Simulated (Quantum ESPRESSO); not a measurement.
# Strain and the band edges of CdBr2, part 2 of 3

What does a small strain do to the gap and valleys of CdBr2? The cell was relaxed beforehand at this level; its volume lies 3.7 % under that of the starting entry.

Quantum ESPRESSO 7.5; DFT LDA, scalar-relativistic, plane waves, GBRV ultrasoft pseudopotentials.

So far. Step 2 (Ground state): At this level the gap is 2.55 eV on the k-mesh of the self-consistent run, which can miss the band edges. Step 3 (Effective masses): The refined gap is 2.549 eV, within a few meV of the value on the ground-state mesh.

The database entry behind the starting cell has ideal inner coordinates that were not refined, so it need not match the best structure at ambient conditions.

### 9. Strained cell: along x, +1 %

The input, bands.in:

```
&CONTROL
  verbosity = 'high'
  calculation   = 'bands'
  prefix        = 'x'
  outdir        = './tmp'
  pseudo_dir    = './pseudo'
/
&SYSTEM
  nbnd = 19
  ibrav       = 0
  nat         = 3
  ntyp        = 2
  ecutwfc     = 40.0
  ecutrho     = 240.0
  occupations = 'fixed'
/
&ELECTRONS
  diago_full_acc = .true.
  diago_thr_init = 1.0d-9
  conv_thr         = 1.0d-10
  mixing_beta      = 0.7
  electron_maxstep = 100
/
ATOMIC_SPECIES
 Cd    112.4140  Cd.upf
 Br     79.9040  Br.upf
CELL_PARAMETERS angstrom
     1.978181496    1.130795663    6.094765805
    -1.978181496    1.130795663    6.094765805
     0.000000000   -2.261591325    6.094765805
ATOMIC_POSITIONS crystal
 Cd     0.000000000   0.000000000   0.000000000
 Br     0.249473941   0.249473941   0.248753600
 Br     0.750526059   0.750526059   0.751246400
K_POINTS crystal
 7
   0.000000000  0.000000000  0.000000000 1
   0.000000000  0.500000000  0.500000000 1
   0.500000000  0.000000000  0.500000000 1
   0.500000000  0.500000000  0.000000000 1
   0.000000000 -0.174656151  0.174656151 1
  -0.174656151  0.000000000  0.174656151 1
  -0.174656151  0.174656151  0.000000000 1
```

Launch:

```
OMP_NUM_THREADS=1 mpirun -n 4 pw.x -nk 4 -in bands.in > bands.out
```

Log:

```text
[banner, memory and clock lines left out]
Program PWSCF v.7.5

     Atomic positions and unit cell read from directory:
     ./tmp/x.save/

     Message from routine setup:
     using ibrav=0 with symmetry is DISCOURAGED, use correct ibrav instead

     G-vector sticks info

     bravais-lattice index     =            0
     lattice parameter (alat)  =      12.2960  a.u.
     unit-cell volume          =     552.0204 (a.u.)^3
     number of atoms/cell      =            3
     number of atomic types    =            2
     number of electrons       =        26.00
[...]
12.0586  12.5383  14.1044

          k = 0.8223-0.4795 0.3559 (  2360 PWs)   bands (ev):

[...]
12.0586  12.5383  14.1044

          k = 0.0000 0.9590 0.3559 (  2350 PWs)   bands (ev):

[...]
11.9498  12.5463  14.1291

     [... levels at further points cut ...]
          k =-0.5745-0.0000-0.0000 (  2381 PWs)   bands (ev):

    -9.9199  -9.5197  -3.1247  -3.0088  -2.9155  -2.8629  -2.8013   0.3353
     1.5770   1.7824   2.7311   2.9776   3.9451   8.2975  10.3797  11.1205
    12.4705  13.3374  13.5199

     XML data file, pseudopotentials, collected wavefunctions
```

It took 3.5 s on 4 MPI ranks of Intel Xeon Platinum 8488C (Sapphire Rapids), shared host; peak memory 0.18 GiB; 13 s of CPU time.

From the highest filled level of the list; bands 1 to 13 are filled. Levels at the listed points:

```tsv
k1	k2	k3	band 11 (eV)	band 12 (eV)	band 13 (eV)	band 14 (eV)	band 15 (eV)	band 16 (eV)
0	0	0	-0.2762	-0.2454	-0.2288	2.524	4.921	7.632
0	0.5	0.5	-1.459	-0.1211	-0.0359	3.128	5.317	7.407
0.5	0	0.5	-1.459	-0.1211	-0.0359	3.128	5.317	7.407
0.5	0.5	0	-1.432	-0.1595	-0.0459	3.099	5.266	7.389
0	-0.1747	0.1747	-1.19	-0.9745	-0.0082	4.324	6.403	7.121
-0.1747	0	0.1747	-1.19	-0.9745	-0.0082	4.324	6.403	7.121
-0.1747	0.1747	0	-1.214	-0.9675	0	4.352	6.435	7.175
```

### 10. Ground state of the strained cell: along x, -1 %

The same strain reversed: the difference of the two runs gives the linear term.

The cell differs from the one that the last finished run ended in (γ 35.4 → 34.7°; other edges change by under 0.2 %).

The input, relax.in:

```
&CONTROL
  calculation   = 'relax'
  prefix        = 'x'
  outdir        = './tmp'
  pseudo_dir    = './pseudo'
  tprnfor       = .true.
  tstress       = .true.
  forc_conv_thr = 1.5d-04
  etot_conv_thr = 1.0d-06
  nstep         = 40
/
&SYSTEM
  ibrav       = 0
  nat         = 3
  ntyp        = 2
  ecutwfc     = 40.0
  ecutrho     = 240.0
  occupations = 'fixed'
  nbnd        = 15
/
&ELECTRONS
  conv_thr         = 1.0d-10
  mixing_beta      = 0.7
  electron_maxstep = 100
/
&IONS
/
ATOMIC_SPECIES
 Cd    112.4140  Cd.upf
 Br     79.9040  Br.upf
CELL_PARAMETERS angstrom
     1.939009585    1.130795663    6.094765805
    -1.939009585    1.130795663    6.094765805
     0.000000000   -2.261591325    6.094765805
ATOMIC_POSITIONS crystal
 Cd     0.000000000   0.000000000   0.000000000
 Br     0.248740654   0.248740654   0.248740654
 Br     0.751259346   0.751259346   0.751259346
K_POINTS automatic
 6 6 6 0 0 0
```

Launch:

```
OMP_NUM_THREADS=1 mpirun -n 4 pw.x -nk 4 -in relax.in > relax.out
```

Log:

```text
[banner, memory and clock lines left out]
Program PWSCF v.7.5

     Message from routine setup:
     using ibrav=0 with symmetry is DISCOURAGED, use correct ibrav instead

     G-vector sticks info

     bravais-lattice index     =            0
     lattice parameter (alat)  =      12.2737  a.u.
     unit-cell volume          =     541.0893 (a.u.)^3
     number of atoms/cell      =            3
     number of atomic types    =            2
     number of electrons       =        26.00
[...]
bfgs converged in  10 scf cycles and   9 bfgs steps
     (criteria: energy <  1.0E-06 Ry, force <  1.5E-04 Ry/Bohr)

     End of BFGS Geometry Optimization

     Final energy             =    -207.8172633295 Ry

     File ./tmp/x.bfgs deleted, as requested
Begin final coordinates

ATOMIC_POSITIONS (crystal)
[...]
Br               0.2478207374        0.2478207374        0.2490838157
Br               0.7521792626        0.7521792626        0.7509161843
End final coordinates

     XML data file, charge density, pseudopotentials, collected wavefunctions
[key lines of the parts left out:]
!    total energy              =    -207.81726333 Ry
convergence has been achieved in   5 iterations
```

The job ended after 1.7 min (4 MPI ranks; peak memory 0.18 GiB; 6.9 min of CPU time).

The steps of the relaxation:

```tsv
step	energy less that of the first step (eV)	largest force (eV/Å)
1	0.0000	0.0617
2	-0.0001	0.0531
3	-0.0003	0.0438
4	-0.0004	0.0299
5	-0.0005	0.0101
6	-0.0005	0.0054
7	-0.0005	0.0053
8	-0.0005	0.0050
9	-0.0005	0.0045
10	-0.0006	0.0038
```

Final coordinates:

```
Cd Br
1.0
     1.93901    1.13080    6.09477
    -1.93901    1.13080    6.09477
     0.00000   -2.26159    6.09477
Cd Br
1 2
Cartesian
  0.0000 0.0000 0.0000
  0.0000 -0.0029 4.5389
  0.0000 0.0029 13.7454
```

First to last step the energy falls by 0.001 eV; the largest move, 0.010 Å, is that of Br2 and 1 other atom alike.

### 11. Strained cell: along x, -1 %

Changes to bands.in since step 9:

```diff
@@ -27,4 +27,4 @@
 CELL_PARAMETERS angstrom
-     1.978181496    1.130795663    6.094765805
-    -1.978181496    1.130795663    6.094765805
+     1.939009585    1.130795663    6.094765805
+    -1.939009585    1.130795663    6.094765805
      0.000000000   -2.261591325    6.094765805
@@ -32,4 +32,4 @@
  Cd     0.000000000   0.000000000   0.000000000
- Br     0.249473941   0.249473941   0.248753600
- Br     0.750526059   0.750526059   0.751246400
+ Br     0.247820737   0.247820737   0.249083816
+ Br     0.752179263   0.752179263   0.750916184
 K_POINTS crystal
```

Launch:

```
OMP_NUM_THREADS=1 mpirun -n 4 pw.x -nk 4 -in bands.in > bands.out
```

Log:

```text
[banner, memory and clock lines left out]
Program PWSCF v.7.5

     Atomic positions and unit cell read from directory:
     ./tmp/x.save/

     Message from routine setup:
     using ibrav=0 with symmetry is DISCOURAGED, use correct ibrav instead

     G-vector sticks info

     bravais-lattice index     =            0
     lattice parameter (alat)  =      12.2737  a.u.
     unit-cell volume          =     541.0893 (a.u.)^3
     number of atoms/cell      =            3
     number of atomic types    =            2
     number of electrons       =        26.00
[...]
12.2202  12.7140  14.5029

          k = 0.8374-0.4786 0.3552 (  2322 PWs)   bands (ev):

[...]
12.2202  12.7140  14.5029

          k = 0.0000 0.9573 0.3552 (  2306 PWs)   bands (ev):

[...]
12.3354  12.7149  14.4831

     [... levels at further points cut ...]
          k =-0.5850-0.0000-0.0000 (  2323 PWs)   bands (ev):

    -9.7177  -9.3162  -2.9053  -2.7960  -2.6942  -2.6485  -2.5805   0.5209
     1.7683   1.9423   2.9874   3.1812   4.1822   8.5659  10.5919  11.3924
    12.7320  13.5614  13.7853

     XML data file, pseudopotentials, collected wavefunctions
```

The job ended after 3.8 s (4 MPI ranks; peak memory 0.18 GiB).

From the highest filled level of the list; bands 1 to 13 are filled. Levels at the listed points:

```tsv
k1	k2	k3	band 11 (eV)	band 12 (eV)	band 13 (eV)	band 14 (eV)	band 15 (eV)	band 16 (eV)
0	0	0	-0.2755	-0.2543	-0.2206	2.565	4.969	7.729
0	0.5	0.5	-1.514	-0.1405	-0.0485	3.076	5.233	7.348
0.5	0	0.5	-1.514	-0.1405	-0.0485	3.076	5.233	7.348
0.5	0.5	0	-1.544	-0.1001	-0.0403	3.104	5.287	7.369
0	-0.1747	0.1747	-1.224	-1.002	0	4.406	6.436	7.26
-0.1747	0	0.1747	-1.224	-1.002	0	4.406	6.436	7.26
-0.1747	0.1747	0	-1.203	-1.009	-0.0082	4.376	6.402	7.202
```

### 12. Ground state of the strained cell: along z, +1 %

A stretch along z gives the potentials and stresses for that axis.

The cell differs from the one that the last finished run ended in (a 6.495 → 6.558 Å, b 6.495 → 6.558 Å, c 6.501 → 6.558 Å, α 35.0 → 34.8°, β 35.0 → 34.8°).

Changes to relax.in since step 10:

```diff
@@ -31,5 +31,5 @@
 CELL_PARAMETERS angstrom
-     1.939009585    1.130795663    6.094765805
-    -1.939009585    1.130795663    6.094765805
-     0.000000000   -2.261591325    6.094765805
+     1.958595541    1.130795663    6.155713463
+    -1.958595541    1.130795663    6.155713463
+     0.000000000   -2.261591325    6.155713463
 ATOMIC_POSITIONS crystal
```

Launch:

```
OMP_NUM_THREADS=1 mpirun -n 4 pw.x -nk 4 -in relax.in > relax.out
```

Log:

```text
[banner, memory and clock lines left out]
Program PWSCF v.7.5

     Message from routine setup:
     using ibrav=0 with symmetry is DISCOURAGED, use correct ibrav instead

     G-vector sticks info

     bravais-lattice index     =            0
     lattice parameter (alat)  =      12.3929  a.u.
     unit-cell volume          =     552.0204 (a.u.)^3
     number of atoms/cell      =            3
     number of atomic types    =            2
     number of electrons       =        26.00
[...]
bfgs converged in   7 scf cycles and   6 bfgs steps
     (criteria: energy <  1.0E-06 Ry, force <  1.5E-04 Ry/Bohr)

     End of BFGS Geometry Optimization

     Final energy             =    -207.8174015419 Ry

     File ./tmp/x.bfgs deleted, as requested
Begin final coordinates

ATOMIC_POSITIONS (crystal)
[...]
Br               0.2494237205        0.2494237205        0.2494237205
Br               0.7505762795        0.7505762795        0.7505762795
End final coordinates

     XML data file, charge density, pseudopotentials, collected wavefunctions
[key lines of the parts left out:]
!    total energy              =    -207.81740154 Ry
convergence has been achieved in   3 iterations
```

Wall time 42 s (4 MPI ranks); peak memory 0.18 GiB; 2.8 min of CPU time.

The relaxation ends 0.3 meV an atom lower, with a largest force of 4.1e-5 eV/Å.

### 13. Strained cell: along z, +1 %

Changes to bands.in since step 11:

```diff
@@ -27,9 +27,9 @@
 CELL_PARAMETERS angstrom
-     1.939009585    1.130795663    6.094765805
-    -1.939009585    1.130795663    6.094765805
-     0.000000000   -2.261591325    6.094765805
+     1.958595541    1.130795663    6.155713463
+    -1.958595541    1.130795663    6.155713463
+     0.000000000   -2.261591325    6.155713463
 ATOMIC_POSITIONS crystal
  Cd     0.000000000   0.000000000   0.000000000
- Br     0.247820737   0.247820737   0.249083816
- Br     0.752179263   0.752179263   0.750916184
+ Br     0.249423720   0.249423720   0.249423720
+ Br     0.750576280   0.750576280   0.750576280
 K_POINTS crystal
```

Launch:

```
OMP_NUM_THREADS=1 mpirun -n 4 pw.x -nk 4 -in bands.in > bands.out
```

Log:

```text
[banner, memory and clock lines left out]
Program PWSCF v.7.5

     Atomic positions and unit cell read from directory:
     ./tmp/x.save/

     Message from routine setup:
     using ibrav=0 with symmetry is DISCOURAGED, use correct ibrav instead

     G-vector sticks info

     bravais-lattice index     =            0
     lattice parameter (alat)  =      12.3929  a.u.
     unit-cell volume          =     552.0204 (a.u.)^3
     number of atoms/cell      =            3
     number of atomic types    =            2
     number of electrons       =        26.00
[...]
12.0444  12.4583  14.1406

          k = 0.8371-0.4833 0.3551 (  2352 PWs)   bands (ev):

[...]
12.0444  12.4583  14.1406

          k =-0.0000 0.9666 0.3551 (  2352 PWs)   bands (ev):

[...]
12.0444  12.4583  14.1406

     [... levels at further points cut ...]
          k =-0.5848-0.0000 0.0000 (  2377 PWs)   bands (ev):

    -9.9177  -9.5353  -3.1254  -3.0165  -2.9165  -2.8699  -2.8045   0.3121
     1.5880   1.7597   2.7506   2.9870   3.9190   8.3058  10.3611  11.1570
    12.4624  13.3127  13.5308

     XML data file, pseudopotentials, collected wavefunctions
```

Wall time 3.6 s (4 MPI ranks); peak memory 0.18 GiB; 13 s of CPU time.

From the highest filled level of the list; bands 1 to 13 are filled. Levels at the listed points:

```tsv
k1	k2	k3	band 11 (eV)	band 12 (eV)	band 13 (eV)	band 14 (eV)	band 15 (eV)	band 16 (eV)
0	0	0	-0.2608	-0.2015	-0.2015	2.58	4.992	7.788
0	0.5	0.5	-1.478	-0.1121	-0.0375	3.15	5.312	7.417
0.5	0	0.5	-1.478	-0.1121	-0.0375	3.15	5.312	7.417
0.5	0.5	0	-1.478	-0.1121	-0.0375	3.15	5.312	7.417
0	-0.1747	0.1747	-1.168	-0.932	0	4.387	6.442	7.238
-0.1747	0	0.1747	-1.168	-0.932	0	4.387	6.442	7.238
-0.1747	0.1747	0	-1.168	-0.932	0	4.387	6.442	7.238
```

### 14. Ground state of the strained cell: along z, -1 %

The same strain reversed: the difference of the two runs gives the linear term.

The cell differs from the one that the last finished run ended in (a 6.558 → 6.444 Å, b 6.558 → 6.444 Å, c 6.558 → 6.444 Å, α 34.8 → 35.4°, β 34.8 → 35.4°, γ 34.8 → 35.4°).

Changes to relax.in since step 12:

```diff
@@ -31,5 +31,5 @@
 CELL_PARAMETERS angstrom
-     1.958595541    1.130795663    6.155713463
-    -1.958595541    1.130795663    6.155713463
-     0.000000000   -2.261591325    6.155713463
+     1.958595541    1.130795663    6.033818147
+    -1.958595541    1.130795663    6.033818147
+     0.000000000   -2.261591325    6.033818147
 ATOMIC_POSITIONS crystal
```

Launch:

```
OMP_NUM_THREADS=1 mpirun -n 4 pw.x -nk 4 -in relax.in > relax.out
```

Log:

```text
[banner, memory and clock lines left out]
Program PWSCF v.7.5

     Message from routine setup:
     using ibrav=0 with symmetry is DISCOURAGED, use correct ibrav instead

     G-vector sticks info

     bravais-lattice index     =            0
     lattice parameter (alat)  =      12.1769  a.u.
     unit-cell volume          =     541.0893 (a.u.)^3
     number of atoms/cell      =            3
     number of atomic types    =            2
     number of electrons       =        26.00
[...]
bfgs converged in   6 scf cycles and   5 bfgs steps
     (criteria: energy <  1.0E-06 Ry, force <  1.5E-04 Ry/Bohr)

     End of BFGS Geometry Optimization

     Final energy             =    -207.8173215435 Ry

     File ./tmp/x.bfgs deleted, as requested
Begin final coordinates

ATOMIC_POSITIONS (crystal)
[...]
Br               0.2480730444        0.2480730444        0.2480730444
Br               0.7519269556        0.7519269556        0.7519269556
End final coordinates

     XML data file, charge density, pseudopotentials, collected wavefunctions
[key lines of the parts left out:]
!    total energy              =    -207.81732154 Ry
convergence has been achieved in   6 iterations
```

The job ended after 38 s (4 MPI ranks; peak memory 0.18 GiB; 2.5 min of CPU time).

The relaxation ends 0.3 meV an atom lower, with a largest force of 3.3e-5 eV/Å.

(Continued in part 3 of 3.)

[Launcher and loader lines and one remark on files are left out of these logs.]

[Logs are printed without paths, hosts, clocks, repeated set-up lines and the standing remarks that a program may print on its own settings, such as how far it seeks lower states.]

[Hosts, paths, dates, database ids (printed as entryN), source tags and the programs' standing remarks are cut or masked in the printed files.]
